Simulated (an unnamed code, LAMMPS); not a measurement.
## Ionic liquid Pyr13+ triflate at 300 K (175 atoms): a reference run and its variants

Density of this cell: 1.27 g/cm³. The cell holds 175 atoms: 45 C, 5 N, 90 H, 15 O, 5 S and 15 F. Its edges and angles: a = 12.187 Å, b = 12.187 Å, c = 12.187 Å, α = 90.0°, β = 90.0°, γ = 90.0°. 5 Pyr13+, 5 triflate placed at random, at 1.27 g/cm³; overlaps pushed apart, then 10 ps at 700 K with MMFF94 bonds, angles, torsions, charges and radii (Halgren, J. Comput. Chem. 17, 490 (1996)) in harmonic and 12-6 forms; charges of ions scaled by 0.8. Snapshot after 30 ps at 300 K and fixed volume.

Geometry: as built.

Reference run: Kohn-Sham DFT, PBE+D3(BJ), PAW (set soft_2), plane waves (unnamed code), cutoff 420 eV, Γ point, fixed occupations.

| Item | Value |
| --- | --- |
| r.m.s. force component | 0.9026 eV/Å |
| pressure | 1.597 GPa |
| gap (highest filled to lowest empty level) | 4.72 eV |
| SCF cycles | 10 |
| time | 16 s on 8 threads of Arm Neoverse V2, shared host |

Variants, in no order:
A. functional PBE0+D3(BJ)
B. cutoff 300 eV
C. functional PBEsol+D3(BJ)
D. support functions low
E. cutoff 200 eV

**Question.** Rank the variants by how far their forces lie from the reference's, least first.

D, B, C, A, E.

```csv
variant,"Δ force, r.m.s. (meV/Å)",share of r.m.s. force (%)
D. support functions low,5.54,0.614
B. cutoff 300 eV,85.8,9.51
C. functional PBEsol+D3(BJ),151,16.8
A. functional PBE0+D3(BJ),322,35.7
E. cutoff 200 eV,520,57.6
```

[Logs are printed without paths, hosts, clocks, repeated set-up lines and the standing remarks that a program may print on its own settings, such as how far it seeks lower states.]

[Hosts, paths, dates, database ids (printed as entryN), source tags and the programs' standing remarks are cut or masked in the printed files.]

[The MMFF94 radii named for the starting cell were scaled by 0.96; in molecules described by MMFF94, hydrogen bound to N, O or S took a small fixed 12-6 site in their place.]
